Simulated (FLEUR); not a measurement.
## MnPt: cost and accuracy of the smearing

Wanted: the cheapest choice of the smearing that holds the magnetic results of MnPt.

Program: FLEUR MaX-R8.1. Level of theory: PBE; all-electron FLAPW, Dirac cores, scalar-relativistic bands. Results are calculated unless marked as measured.

Most raw output is cut from this account.

### 1. The starting structure

The structure is tetragonal, space group P4/mmm (No. 123). Conventional cell: a = 2.830 Å, b = 2.830 Å, c = 3.660 Å, α = 90.00°, β = 90.00°, γ = 90.00°. Nearest to Mn lie 8 Pt at 2.71 Å and 4 Mn at 2.83 Å. Nearest to Pt lie 8 Mn at 2.71 Å and 4 Pt at 2.83 Å. Farther neighbours are not listed.

### 2. Rung 1 (width 0.5 eV), start ferro +

A wide smearing converges easily but acts like a high temperature on the moments; each rung narrows it.

inpgen writes inp.xml from crystal.txt; cutoffs, mixing, functional, smearing and local orbitals are then set in the file. The k list default-1 (kpts.xml, not shown) is a Γ-centred 10×10×10 mesh; where the ranks do not divide the number of points, some are split in two of half the weight.

Input file inp.xml:

```
<?xml version="1.0" encoding="UTF-8" standalone="no"?>
<fleurInput fleurInputVersion="0.39">
   <comment>
      MnPt
   </comment>
   <calculationSetup>
      <cutoffs Kmax="3.6" Gmax="10.8" GmaxXC="10.8" numbands="0"/>
      <scfLoop itmax="90" minDistance="0.00002" maxIterBroyd="15" imix="Anderson" alpha="0.05" precondParam="0.0" spinf="2.0" sdNocoIR="T"/>
      <coreElectrons ctail="T" frcor="F" kcrel="0" coretail_lmax="0"/>
      <xcFunctional name="pbe" relativisticCorrections="F"/>
      <magnetism jspins="2"/>
      <soc l_soc="F" theta="0.0" phi="0.0" spav="F"/>
      <expertModes spex="0" secvar="F"/>
      <geometryOptimization l_f="F" forcealpha="1.0" forcemix="BFGS" epsdisp="0.00001" epsforce="0.00001"/>
      <ldaU l_linMix="F" mixParam="0.05" spinf="1.0"/>
   </calculationSetup>
   <cell>
      <bzIntegration valenceElectrons="31.0" mode="hist" fermiSmearingEnergy="0.01837466">
         <kPointListSelection listName="default-1"/>
         <xi:include xmlns:xi="http://www.w3.org/2001/XInclude" href="kpts.xml"> </xi:include>
      </bzIntegration>
      <xi:include xmlns:xi="http://www.w3.org/2001/XInclude" href="sym.xml"> </xi:include>
      <bulkLattice scale="1.0">
         <bravaisMatrix>
            <row-1>    5.3479249326179996     0.0000000000000000     0.0000000000000000</row-1>
            <row-2>    0.0000000000000000     5.3479249326179996     0.0000000000000000</row-2>
            <row-3>    0.0000000000000000     0.0000000000000000     6.9163976160359999</row-3>
         </bravaisMatrix>
      </bulkLattice>
   </cell>
   <atomSpecies>
      <species name="Manganese 3.500" element="Mn" atomicNumber="25">
         <mtSphere radius="2.5" gridPoints="827" logIncrement="0.015"/>
         <atomicCutoffs lmax="10" lnonsphr="8"/>
         <electronConfig flipSpins="F">
            <coreConfig>(1s1/2) (2s1/2) (2p1/2) (2p3/2)</coreConfig>
            <valenceConfig>(3s1/2) (3p1/2) (3p3/2) (4s1/2) (3d3/2) (3d5/2)</valenceConfig>
            <stateOccupation state="(3d3/2)" spinUp="1.25" spinDown="0.75"/>
            <stateOccupation state="(3d5/2)" spinUp="3.0" spinDown="0.0"/>
         </electronConfig>
         <energyParameters s="4" p="4" d="3" f="4"/>
         <lo type="SCLO" l="0" n="3" eDeriv="0"/>
         <lo type="SCLO" l="1" n="3" eDeriv="0"/>
      </species>
      <species name="Platinum (Pt)" element="Pt" atomicNumber="78">
         <mtSphere radius="2.5" gridPoints="827" logIncrement="0.016"/>
         <atomicCutoffs lmax="10" lnonsphr="8"/>
         <electronConfig flipSpins="F">
            <coreConfig>(1s1/2) (2s1/2) (2p1/2) (2p3/2) (3s1/2) (3p1/2) (3p3/2) (4s1/2) (3d3/2) (3d5/2) (4p1/2) (4p3/2) (5s1/2) (4d3/2) (4d5/2) (4f5/2) (4f7/2)</coreConfig>
            <valenceConfig>(5p1/2) (5p3/2) (6s1/2) (5d3/2) (5d5/2)</valenceConfig>
            <stateOccupation state="(6s1/2)" spinUp="0.500000" spinDown="0.500000"/>
            <stateOccupation state="(5d3/2)" spinUp="1.800000" spinDown="1.800000"/>
            <stateOccupation state="(5d5/2)" spinUp="2.700000" spinDown="2.700000"/>
         </electronConfig>
         <energyParameters s="6" p="6" d="5" f="5"/>
         <lo type="SCLO" l="1" n="5" eDeriv="0"/>
      </species>
   </atomSpecies>
   <atomGroups>
      <atomGroup species="Manganese 3.500">
         <relPos label="                   1">.0000000000 .0000000000 .0000000000</relPos>
         <force calculate="T" relaxXYZ="TTT"/>
      </atomGroup>
      <atomGroup species="Platinum (Pt)">
         <relPos label="                   2">1.000/2.000 1.000/2.000 1.000/2.000</relPos>
         <force calculate="T" relaxXYZ="TTT"/>
      </atomGroup>
   </atomGroups>
   <output dos="F" band="F" slice="F">
      <bandDOS minEnergy="-.5*Htr" maxEnergy="0.5*Htr" sigma="0.015" storeEVData="T"/>
      <plotting iplot="0" polar="F">
         <plot TwoD="T" vec1="  1.0  0.0  0.0" vec2="  0.0  1.0  0.0" vec3="  0.0  0.0  1.0" zero="  0.0  0.0  0.0" file="plot"/>
      </plotting>
      <moessbauerParams electricFieldGradient="F" isomerShift="F" coreHyperfine="F" valenceHyperfine="F"/>
   </output>
</fleurInput>
```

Input file crystal.txt:

```
MnPt
&input film=F cartesian=F /
2.83000000000  0.00000000000  0.00000000000
0.00000000000  2.83000000000  0.00000000000
0.00000000000  0.00000000000  3.66000000000
1.8897261246
1.0 1.0 1.0

2
25 0.00000000000  0.00000000000  0.00000000000 : 3.500
78 0.50000000000  0.50000000000  0.50000000000

&kpt div1=10 div2=10 div3=10 gamma=T /
```

The run is started by

```console
> OMP_NUM_THREADS=1 inpgen -f crystal.txt > inpgen.log  # inp.xml is then edited as shown
> OMP_NUM_THREADS=1 mpirun -n 2 fleur_MPI > fleur.log
```

Run time: 76 s. Hardware: 2 MPI ranks of Arm Neoverse V2, shared host; peak memory 0.18 GiB.

Read from the output:

| Property | Result |
| --- | --- |
| free energy | -533491.1203 eV |
| program's band gap on this mesh (in a metal only a level spacing) | 0.001547 eV |
| magnetization | 2.962 μB |
| final state | ferromagnetic |
| largest moment | 2.802 μB |

After 33 cycles the largest moment stands at 2.80 μB.

### 3. Rung 1 (width 0.5 eV), start antiferro q=(1/2,1/2,0) +-

The second start gives the energy difference between the two end states, the quantity that is followed up the ladder. Its q is in fractions of the primitive cell's reciprocal vectors.

The k list default-1 (kpts.xml, not shown) is a Γ-centred 5×10×10 mesh.

inp.xml: that of step 2 with these lines changed.

```diff
@@ -17,3 +17,3 @@
    <cell>
-      <bzIntegration valenceElectrons="31.0" mode="hist" fermiSmearingEnergy="0.01837466">
+      <bzIntegration valenceElectrons="62.0" mode="hist" fermiSmearingEnergy="0.01837466">
          <kPointListSelection listName="default-1"/>
@@ -24,4 +24,4 @@
          <bravaisMatrix>
-            <row-1>    5.3479249326179996     0.0000000000000000     0.0000000000000000</row-1>
-            <row-2>    0.0000000000000000     5.3479249326179996     0.0000000000000000</row-2>
+            <row-1>   10.6958498652359992     0.0000000000000000     0.0000000000000000</row-1>
+            <row-2>    5.3479249326179996     5.3479249326179996     0.0000000000000000</row-2>
             <row-3>    0.0000000000000000     0.0000000000000000     6.9163976160359999</row-3>
@@ -39,2 +39,15 @@
             <stateOccupation state="(3d5/2)" spinUp="3.0" spinDown="0.0"/>
+         </electronConfig>
+         <energyParameters s="4" p="4" d="3" f="4"/>
+         <lo type="SCLO" l="0" n="3" eDeriv="0"/>
+         <lo type="SCLO" l="1" n="3" eDeriv="0"/>
+      </species>
+      <species name="Manganese -3.500" element="Mn" atomicNumber="25">
+         <mtSphere radius="2.5" gridPoints="827" logIncrement="0.015"/>
+         <atomicCutoffs lmax="10" lnonsphr="8"/>
+         <electronConfig flipSpins="F">
+            <coreConfig>(1s1/2) (2s1/2) (2p1/2) (2p3/2)</coreConfig>
+            <valenceConfig>(3s1/2) (3p1/2) (3p3/2) (4s1/2) (3d3/2) (3d5/2)</valenceConfig>
+            <stateOccupation state="(3d3/2)" spinUp="0.75" spinDown="1.25"/>
+            <stateOccupation state="(3d5/2)" spinUp="0.0" spinDown="3.0"/>
          </electronConfig>
@@ -63,4 +76,9 @@
       </atomGroup>
+      <atomGroup species="Manganese -3.500">
+         <relPos label="                   2">1.000/2.000 .0000000000 .0000000000</relPos>
+         <force calculate="T" relaxXYZ="TTT"/>
+      </atomGroup>
       <atomGroup species="Platinum (Pt)">
-         <relPos label="                   2">1.000/2.000 1.000/2.000 1.000/2.000</relPos>
+         <relPos label="                   3">.0000000000 1.000/2.000 1.000/2.000</relPos>
+         <relPos label="                   4">1.000/2.000 1.000/2.000 1.000/2.000</relPos>
          <force calculate="T" relaxXYZ="TTT"/>
```

Input file crystal.txt:

```
MnPt
&input film=F cartesian=F /
5.66000000000  0.00000000000  0.00000000000
2.83000000000  2.83000000000  0.00000000000
0.00000000000  0.00000000000  3.66000000000
1.8897261246
1.0 1.0 1.0

4
25 0.00000000000  0.00000000000  0.00000000000 : 3.500
25 0.50000000000  0.00000000000  0.00000000000 : -3.500
78 0.00000000000  0.50000000000  0.50000000000
78 0.50000000000  0.50000000000  0.50000000000

&kpt div1=5 div2=10 div3=10 gamma=T /
```

Elapsed: 4.2 min, on 2 MPI ranks; peak memory 0.23 GiB; 8.5 min of CPU time.

Spin moment in the muffin-tin sphere by atom:

| atom | spin moment in the muffin-tin sphere (μB) |
| --- | --- |
| Mn1 | 3.07 |
| Mn2 | -3.07 |
| Pt3 | 0.00 |
| Pt4 | 0.00 |

Numbers from this step:

```yaml
free_energy: -1066982.4792 eV
program_s_band_gap_on_this_mesh_in_a_metal_only_a_level_spacing: 1.00e-10 eV
magnetization: 0 μB
final_state: antiferromagnetic
```

This start lies -119.3 meV a seeded atom from the first; its largest moment is 3.07 μB.

### 4. Rung 2 (width 0.25 eV), start ferro +

The k list default-1 (kpts.xml, not shown) is a Γ-centred 10×10×10 mesh.

inp.xml: that of step 3 with these lines changed.

```diff
@@ -17,3 +17,3 @@
    <cell>
-      <bzIntegration valenceElectrons="62.0" mode="hist" fermiSmearingEnergy="0.01837466">
+      <bzIntegration valenceElectrons="31.0" mode="hist" fermiSmearingEnergy="0.00918733">
          <kPointListSelection listName="default-1"/>
@@ -24,4 +24,4 @@
          <bravaisMatrix>
-            <row-1>   10.6958498652359992     0.0000000000000000     0.0000000000000000</row-1>
-            <row-2>    5.3479249326179996     5.3479249326179996     0.0000000000000000</row-2>
+            <row-1>    5.3479249326179996     0.0000000000000000     0.0000000000000000</row-1>
+            <row-2>    0.0000000000000000     5.3479249326179996     0.0000000000000000</row-2>
             <row-3>    0.0000000000000000     0.0000000000000000     6.9163976160359999</row-3>
@@ -39,15 +39,2 @@
             <stateOccupation state="(3d5/2)" spinUp="3.0" spinDown="0.0"/>
-         </electronConfig>
-         <energyParameters s="4" p="4" d="3" f="4"/>
-         <lo type="SCLO" l="0" n="3" eDeriv="0"/>
-         <lo type="SCLO" l="1" n="3" eDeriv="0"/>
-      </species>
-      <species name="Manganese -3.500" element="Mn" atomicNumber="25">
-         <mtSphere radius="2.5" gridPoints="827" logIncrement="0.015"/>
-         <atomicCutoffs lmax="10" lnonsphr="8"/>
-         <electronConfig flipSpins="F">
-            <coreConfig>(1s1/2) (2s1/2) (2p1/2) (2p3/2)</coreConfig>
-            <valenceConfig>(3s1/2) (3p1/2) (3p3/2) (4s1/2) (3d3/2) (3d5/2)</valenceConfig>
-            <stateOccupation state="(3d3/2)" spinUp="0.75" spinDown="1.25"/>
-            <stateOccupation state="(3d5/2)" spinUp="0.0" spinDown="3.0"/>
          </electronConfig>
@@ -76,9 +63,4 @@
       </atomGroup>
-      <atomGroup species="Manganese -3.500">
-         <relPos label="                   2">1.000/2.000 .0000000000 .0000000000</relPos>
-         <force calculate="T" relaxXYZ="TTT"/>
-      </atomGroup>
       <atomGroup species="Platinum (Pt)">
-         <relPos label="                   3">.0000000000 1.000/2.000 1.000/2.000</relPos>
-         <relPos label="                   4">1.000/2.000 1.000/2.000 1.000/2.000</relPos>
+         <relPos label="                   2">1.000/2.000 1.000/2.000 1.000/2.000</relPos>
          <force calculate="T" relaxXYZ="TTT"/>
```

Input file crystal.txt:

```
MnPt
&input film=F cartesian=F /
2.83000000000  0.00000000000  0.00000000000
0.00000000000  2.83000000000  0.00000000000
0.00000000000  0.00000000000  3.66000000000
1.8897261246
1.0 1.0 1.0

2
25 0.00000000000  0.00000000000  0.00000000000 : 3.500
78 0.50000000000  0.50000000000  0.50000000000

&kpt div1=10 div2=10 div3=10 gamma=T /
```

Elapsed: 59 s, on 2 MPI ranks; peak memory 0.17 GiB; 2 min of CPU time.

This step gave:

| Property | Result |
| --- | --- |
| free energy | -533490.4789 eV |
| program's band gap on this mesh (in a metal only a level spacing) | 0.001848 eV |
| magnetization | 3.917 μB |
| final state | ferromagnetic |
| largest moment | 3.600 μB |

The largest moment moves by +0.80 μB from rung 1, at 0.78 times its CPU time.

### 5. Rung 2 (width 0.25 eV), start antiferro q=(1/2,1/2,0) +-

The k list default-1 (kpts.xml, not shown) is a Γ-centred 5×10×10 mesh.

inp.xml: that of step 4 with these lines changed.

```diff
@@ -17,3 +17,3 @@
    <cell>
-      <bzIntegration valenceElectrons="31.0" mode="hist" fermiSmearingEnergy="0.00918733">
+      <bzIntegration valenceElectrons="62.0" mode="hist" fermiSmearingEnergy="0.00918733">
          <kPointListSelection listName="default-1"/>
@@ -24,4 +24,4 @@
          <bravaisMatrix>
-            <row-1>    5.3479249326179996     0.0000000000000000     0.0000000000000000</row-1>
-            <row-2>    0.0000000000000000     5.3479249326179996     0.0000000000000000</row-2>
+            <row-1>   10.6958498652359992     0.0000000000000000     0.0000000000000000</row-1>
+            <row-2>    5.3479249326179996     5.3479249326179996     0.0000000000000000</row-2>
             <row-3>    0.0000000000000000     0.0000000000000000     6.9163976160359999</row-3>
@@ -39,2 +39,15 @@
             <stateOccupation state="(3d5/2)" spinUp="3.0" spinDown="0.0"/>
+         </electronConfig>
+         <energyParameters s="4" p="4" d="3" f="4"/>
+         <lo type="SCLO" l="0" n="3" eDeriv="0"/>
+         <lo type="SCLO" l="1" n="3" eDeriv="0"/>
+      </species>
+      <species name="Manganese -3.500" element="Mn" atomicNumber="25">
+         <mtSphere radius="2.5" gridPoints="827" logIncrement="0.015"/>
+         <atomicCutoffs lmax="10" lnonsphr="8"/>
+         <electronConfig flipSpins="F">
+            <coreConfig>(1s1/2) (2s1/2) (2p1/2) (2p3/2)</coreConfig>
+            <valenceConfig>(3s1/2) (3p1/2) (3p3/2) (4s1/2) (3d3/2) (3d5/2)</valenceConfig>
+            <stateOccupation state="(3d3/2)" spinUp="0.75" spinDown="1.25"/>
+            <stateOccupation state="(3d5/2)" spinUp="0.0" spinDown="3.0"/>
          </electronConfig>
@@ -63,4 +76,9 @@
       </atomGroup>
+      <atomGroup species="Manganese -3.500">
+         <relPos label="                   2">1.000/2.000 .0000000000 .0000000000</relPos>
+         <force calculate="T" relaxXYZ="TTT"/>
+      </atomGroup>
       <atomGroup species="Platinum (Pt)">
-         <relPos label="                   2">1.000/2.000 1.000/2.000 1.000/2.000</relPos>
+         <relPos label="                   3">.0000000000 1.000/2.000 1.000/2.000</relPos>
+         <relPos label="                   4">1.000/2.000 1.000/2.000 1.000/2.000</relPos>
          <force calculate="T" relaxXYZ="TTT"/>
```

Input file crystal.txt:

```
MnPt
&input film=F cartesian=F /
5.66000000000  0.00000000000  0.00000000000
2.83000000000  2.83000000000  0.00000000000
0.00000000000  0.00000000000  3.66000000000
1.8897261246
1.0 1.0 1.0

4
25 0.00000000000  0.00000000000  0.00000000000 : 3.500
25 0.50000000000  0.00000000000  0.00000000000 : -3.500
78 0.00000000000  0.50000000000  0.50000000000
78 0.50000000000  0.50000000000  0.50000000000

&kpt div1=5 div2=10 div3=10 gamma=T /
```

Elapsed: 4.2 min, on 2 MPI ranks; peak memory 0.22 GiB.

Read from the output:

```yaml
free_energy: -1066981.4763 eV
program_s_band_gap_on_this_mesh_in_a_metal_only_a_level_spacing: 1.00e-9 eV
magnetization: 0 μB
final_state: antiferromagnetic
largest_moment: 3.676 μB
```

This start lies -259.3 meV a seeded atom from the first, a change of -140.0 meV since rung 1; its largest moment is 3.68 μB.

### 6. Rung 3 (width 0.12 eV), start ferro +

The k list default-1 (kpts.xml, not shown) is a Γ-centred 10×10×10 mesh.

inp.xml: that of step 5 with these lines changed.

```diff
@@ -17,3 +17,3 @@
    <cell>
-      <bzIntegration valenceElectrons="62.0" mode="hist" fermiSmearingEnergy="0.00918733">
+      <bzIntegration valenceElectrons="31.0" mode="hist" fermiSmearingEnergy="0.00440992">
          <kPointListSelection listName="default-1"/>
@@ -24,4 +24,4 @@
          <bravaisMatrix>
-            <row-1>   10.6958498652359992     0.0000000000000000     0.0000000000000000</row-1>
-            <row-2>    5.3479249326179996     5.3479249326179996     0.0000000000000000</row-2>
+            <row-1>    5.3479249326179996     0.0000000000000000     0.0000000000000000</row-1>
+            <row-2>    0.0000000000000000     5.3479249326179996     0.0000000000000000</row-2>
             <row-3>    0.0000000000000000     0.0000000000000000     6.9163976160359999</row-3>
@@ -39,15 +39,2 @@
             <stateOccupation state="(3d5/2)" spinUp="3.0" spinDown="0.0"/>
-         </electronConfig>
-         <energyParameters s="4" p="4" d="3" f="4"/>
-         <lo type="SCLO" l="0" n="3" eDeriv="0"/>
-         <lo type="SCLO" l="1" n="3" eDeriv="0"/>
-      </species>
-      <species name="Manganese -3.500" element="Mn" atomicNumber="25">
-         <mtSphere radius="2.5" gridPoints="827" logIncrement="0.015"/>
-         <atomicCutoffs lmax="10" lnonsphr="8"/>
-         <electronConfig flipSpins="F">
-            <coreConfig>(1s1/2) (2s1/2) (2p1/2) (2p3/2)</coreConfig>
-            <valenceConfig>(3s1/2) (3p1/2) (3p3/2) (4s1/2) (3d3/2) (3d5/2)</valenceConfig>
-            <stateOccupation state="(3d3/2)" spinUp="0.75" spinDown="1.25"/>
-            <stateOccupation state="(3d5/2)" spinUp="0.0" spinDown="3.0"/>
          </electronConfig>
@@ -76,9 +63,4 @@
       </atomGroup>
-      <atomGroup species="Manganese -3.500">
-         <relPos label="                   2">1.000/2.000 .0000000000 .0000000000</relPos>
-         <force calculate="T" relaxXYZ="TTT"/>
-      </atomGroup>
       <atomGroup species="Platinum (Pt)">
-         <relPos label="                   3">.0000000000 1.000/2.000 1.000/2.000</relPos>
-         <relPos label="                   4">1.000/2.000 1.000/2.000 1.000/2.000</relPos>
+         <relPos label="                   2">1.000/2.000 1.000/2.000 1.000/2.000</relPos>
          <force calculate="T" relaxXYZ="TTT"/>
```

Input file crystal.txt:

```
MnPt
&input film=F cartesian=F /
2.83000000000  0.00000000000  0.00000000000
0.00000000000  2.83000000000  0.00000000000
0.00000000000  0.00000000000  3.66000000000
1.8897261246
1.0 1.0 1.0

2
25 0.00000000000  0.00000000000  0.00000000000 : 3.500
78 0.50000000000  0.50000000000  0.50000000000

&kpt div1=10 div2=10 div3=10 gamma=T /
```

It took 52 s on 2 MPI ranks; peak memory 0.17 GiB; 1.7 min of CPU time.

Read from the output:

```yaml
free_energy: -533490.3547 eV
program_s_band_gap_on_this_mesh_in_a_metal_only_a_level_spacing: 0.01929 eV
magnetization: 4.162 μB
final_state: ferromagnetic
largest_moment: 3.777 μB
```

The largest moment moves by +0.18 μB from rung 2, at 0.87 times its CPU time.

(Part 1 of 3 ends here.)

[Logs and program files are shortened in this print: banners, set-up blocks, solver, clock and traceback lines can be left out without a mark of their own.]

[Logs are printed without paths, hosts, clocks, repeated set-up lines and the standing remarks that a program may print on its own settings, such as how far it seeks lower states.]

[Hosts, paths, dates, database ids (printed as entryN), source tags and the programs' standing remarks are cut or masked in the printed files.]

[Where a cell is said to come from a database of computed structures, the database is the Materials Project.]
